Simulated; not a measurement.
# How MgTe absorbs and reflects light, part 2 of 2

Aim: the dielectric function of MgTe, and the optical constants that follow from it.

DFT, PBE, plane-wave PAW, default files, scalar-relativistic, independent-particle optical response without local fields.

So far, electronic dielectric constant ε∞, mean over x, y and z (by symmetry where fewer were run): step 3 (spectrum) 6.05.

## 4. Static response with local fields

Perturbation theory gives the static response with local fields and the functional's kernel, and it needs no empty bands.

This step: DFT, PBE, plane-wave PAW, default files, scalar-relativistic, static field response by perturbation theory with local fields.

File input.yaml:

```yaml
crystal:
  lattice:
    - [0.0, 3.2319988239, 3.2319988239]
    - [3.2319988239, 0.0, 3.2319988239]
    - [3.2319988239, 3.2319988239, 0.0]
  atoms:
    - { symbol: Te, position: [0.25, 0.25, 0.25] }
    - { symbol: Mg, position: [0.0, 0.0, 0.0] }
kpoints:
  mp_grid: { grid: [6, 6, 6] }
scf:
  occupations: { method: fixed }
hamiltonian:
  xc: pbe
  pseudopotentials: { kind: paw }
dielectric: {}
```

Command:

```console
> dft run input.yaml --threads 4 --pin off --max-ram 8192MiB --backend cpu --events-out ev --progress --plain --runs-dir out
```

Numbers of over 12 decimals in the logs are rounded to 6 here.

What it wrote:

```text
[...]
Crystal: 2 atoms, lattice volume = 67.522 Å³
Basis set: ecut = 420 eV, 1363 PW (Γ), exchange–correlation on 64×64×64 points (8 copies of the dense FFT grid, shifted against one another)
Bands: 17, of which v1, the nominal top of the filled ones, is band 13 counted from 1 (12 counted from 0)
Symmetry: 24 space group operations
k-points: 46 of 216 (irreducible under 4 space group operations, time reversal used)
[...]
SCF iter   1: F=—  HF=-8905.520486 eV  |F-HF|=—  |Δ(HF+E_count)|=         —  Δρ=8.39e-4  dr2=8.52e-4  ethr=1.77e-3  ⟨swp⟩=5.0  Hψ=3543  notcnv=0  defer=86
[...]
SCF iter   7: F=-8905.518843 eV  HF=-8905.518843 eV  |F-HF|=9.09e-12  |Δ(HF+E_count)|=   1.82e-9  Δρ=1.67e-7  dr2=1.55e-11  ethr=1.00e-12  ⟨swp⟩=6.0  Hψ=2979  notcnv=0
SCF 1 converged in 7 iterations: F = -8905.518843 eV  dr2 = 1.55e-11
[...]
DFPT response loops at Γ: preconditioner auto → none (the input reference at scf.mixing.eps_inf says where Resta's filter doesn't serve); β = 0.50; Broyden in place of MSR1
── the response to a field inside a basis, on 6×6×6 k-points: an SCF that follows is theirs, and a resumed run solves both again ──
Bands: 14, of which v1, the nominal top of the filled ones, is band 13 counted from 1 (12 counted from 0)
k-points: 28 of 216 (irreducible under 6 space group operations, time reversal used)
[...]
Eigensolver: Dense (28 Hₖ)
SCF iter   1: F=—  HF=-8905.518485 eV  |F-HF|=—  |Δ(HF+E_count)|=         —  Δρ=8.63e-5  dr2=4.25e-6  ethr=1.00e-1
[...]
SCF iter   3: F=-8905.518487 eV  HF=-8905.518486 eV  |F-HF|=1.06e-7  |Δ(HF+E_count)|=   5.89e-7  Δρ=1.51e-5  dr2=6.84e-8  ethr=1.57e-9
SCF 1 converged in 3 iterations: F = -8905.518487 eV  dr2 = 6.84e-8
[...]
SCF converged after 7 iterations
Free energy (F): -8905.518843 eV
[...]
Internal energy: -8905.518843 eV  (E = F + TS)
E sigma→0 (E₀):  -8905.518843 eV
Fermi energy:    4.300809 eV
[...]
--- Band table (eV; the first three rows and the last of 46) ---
  k-point 0: bands = [... 9 lower, -5.8806, 4.3008, 4.3008, 4.3008, 6.7210, 9.7730, 9.7730, 9.7730]
  k-point 1: bands = [... 9 lower, -5.7515, 3.1209, 4.1832, 4.1832, 7.6006, 9.8112, 10.0296, 10.0296]
  k-point 2: bands = [... 9 lower, -5.4607, 1.6823, 3.9772, 3.9772, 7.6665, 10.0084, 10.0084, 11.1815]
  k-point 45: bands = [... 9 lower, -5.1421, 1.5169, 2.5211, 3.2779, 8.7802, 9.4027, 10.8184, 11.6394]
--- Dielectric response (ions clamped): 3 representative field directions + reference, inside a basis on a mesh of 216 k-points (Σ response iterations 15) ---
  ε∞ (high-frequency dielectric tensor):
        5.511895    -0.000000     0.000000
       -0.000000     5.511895     0.000000
        0.000000     0.000000     5.511895
  Born effective charges Z* (e; rows j = field, columns β = displacement):
    site 0:
        -1.92091   -0.00000    0.00000
        -0.00000   -1.92091    0.00000
         0.00000   -0.00000   -1.92091
    site 1:
         1.92091    0.00000   -0.00000
         0.00000    1.92091   -0.00000
        -0.00000    0.00000    1.92091
  Z* charge neutrality: 3.188e-4 e pre-enforcement
  solved inside a basis spanned on kpoints, on 6×6×6 k-points, its susceptibility summed on 12×12×12: ε∞ is read to err by 1.4e-2, Z* by 1.7e-2 e (field_mesh: kpoints solves on kpoints); Z* is corrected for what the basis lacks
```

Wall time 12 s (4 threads of Arm Neoverse V2, shared host); peak memory 0.49 GiB; 43 s of CPU time.

Read-outs, printed or worked out from the files:

* electronic dielectric constant ε∞, mean over x, y and z (by symmetry where fewer were run): 5.512

ε∞ with local fields:

```
5.51 0.00 0.00
0.00 5.51 0.00
0.00 0.00 5.51
```

Diagonal elements. Born, by row:

```csv
atom,Z*xx (e),Z*yy (e),Z*zz (e)
Te1,-1.921,-1.921,-1.921
Mg2,1.921,1.921,1.921
```

Mean Born charges are Te -1.92 and Mg +1.92, against formal valences of -2 and +2. They lie near the ionic values.

## 5. Results

```
gap on the path                                                                                                                                     : 2.42 eV
least direct gap on the path                                                                                                                        : 2.42 eV
electronic dielectric constant ε∞, mean over x, y and z (by symmetry where fewer were run) (independent particles)                                  : 6.05
absorption onset, first axis (α over 10⁴ cm⁻¹, or the direct gap if that lies higher)                                                               : 2.45 eV
main peak of Im epsilon, first axis                                                                                                                 : 4.62 eV
centre of weight of the strongest loss peak in the window, first axis                                                                               : 13.8 eV
photocurrent from vertical transitions in a film 500 nm thick on a perfect mirror (two passes), AM1.5G, no front reflection, all carriers collected : 6.63 mA/cm²
electronic dielectric constant ε∞, mean over x, y and z (by symmetry where fewer were run) (static response with local fields)                      : 5.51
```

At this level (PBE, independent particles) MgTe has ε∞ = 6.05 (5.51 with local fields) and n = 2.49 at 1550 nm; absorption sets in near 2.5 eV, and Im ε peaks at 4.6 eV. The gap on the path is direct, 2.42 eV. The absorption coefficient passes 10⁴ cm⁻¹ at 2.45 eV, inside the visible range. The strongest loss structure up to 22 eV has its centre of weight at 13.8 eV; a free-electron gas of the 16.0 electrons in the f-sum would put its plasmon at 18.1 eV. Distinct maxima of Im ε, read by a parabola through the highest points, lie at 4.62 eV (22) and 6.04 eV (10). The f-sum over the summed bands holds 16.0 of the cell's 26 electrons outside the frozen cores, 18 of which lie in bands more than 12 eV below the Fermi level, whose transitions come at higher energies. Up to 22 eV the strength has a mean oscillator energy of 5.8 eV, well above the main peak, so higher transitions carry much of it. Through 1 µm of it, D65 light comes out yellow (x = 0.460, y = 0.503; 55 % transmitted). A larger true gap would move the edge to shorter wavelengths and change the colour. With local fields and the functional's kernel the static response is 5.51 against 6.05 for independent particles (-9 %). In the base spectrum excitons and phonon-assisted transitions are missing, and so are local fields; PBE gaps are as a rule too small, which pulls the onset down and ε∞ up. In the base run ε includes the program's bounded estimate of what the bands above those summed add. Spin-orbit coupling is left out although heavy atoms are present.

[Logs are printed without paths, hosts, clocks, repeated set-up lines and the standing remarks that a program may print on its own settings, such as how far it seeks lower states.]

[Hosts, paths, dates, database ids (printed as entryN), source tags and the programs' standing remarks are cut or masked in the printed files.]
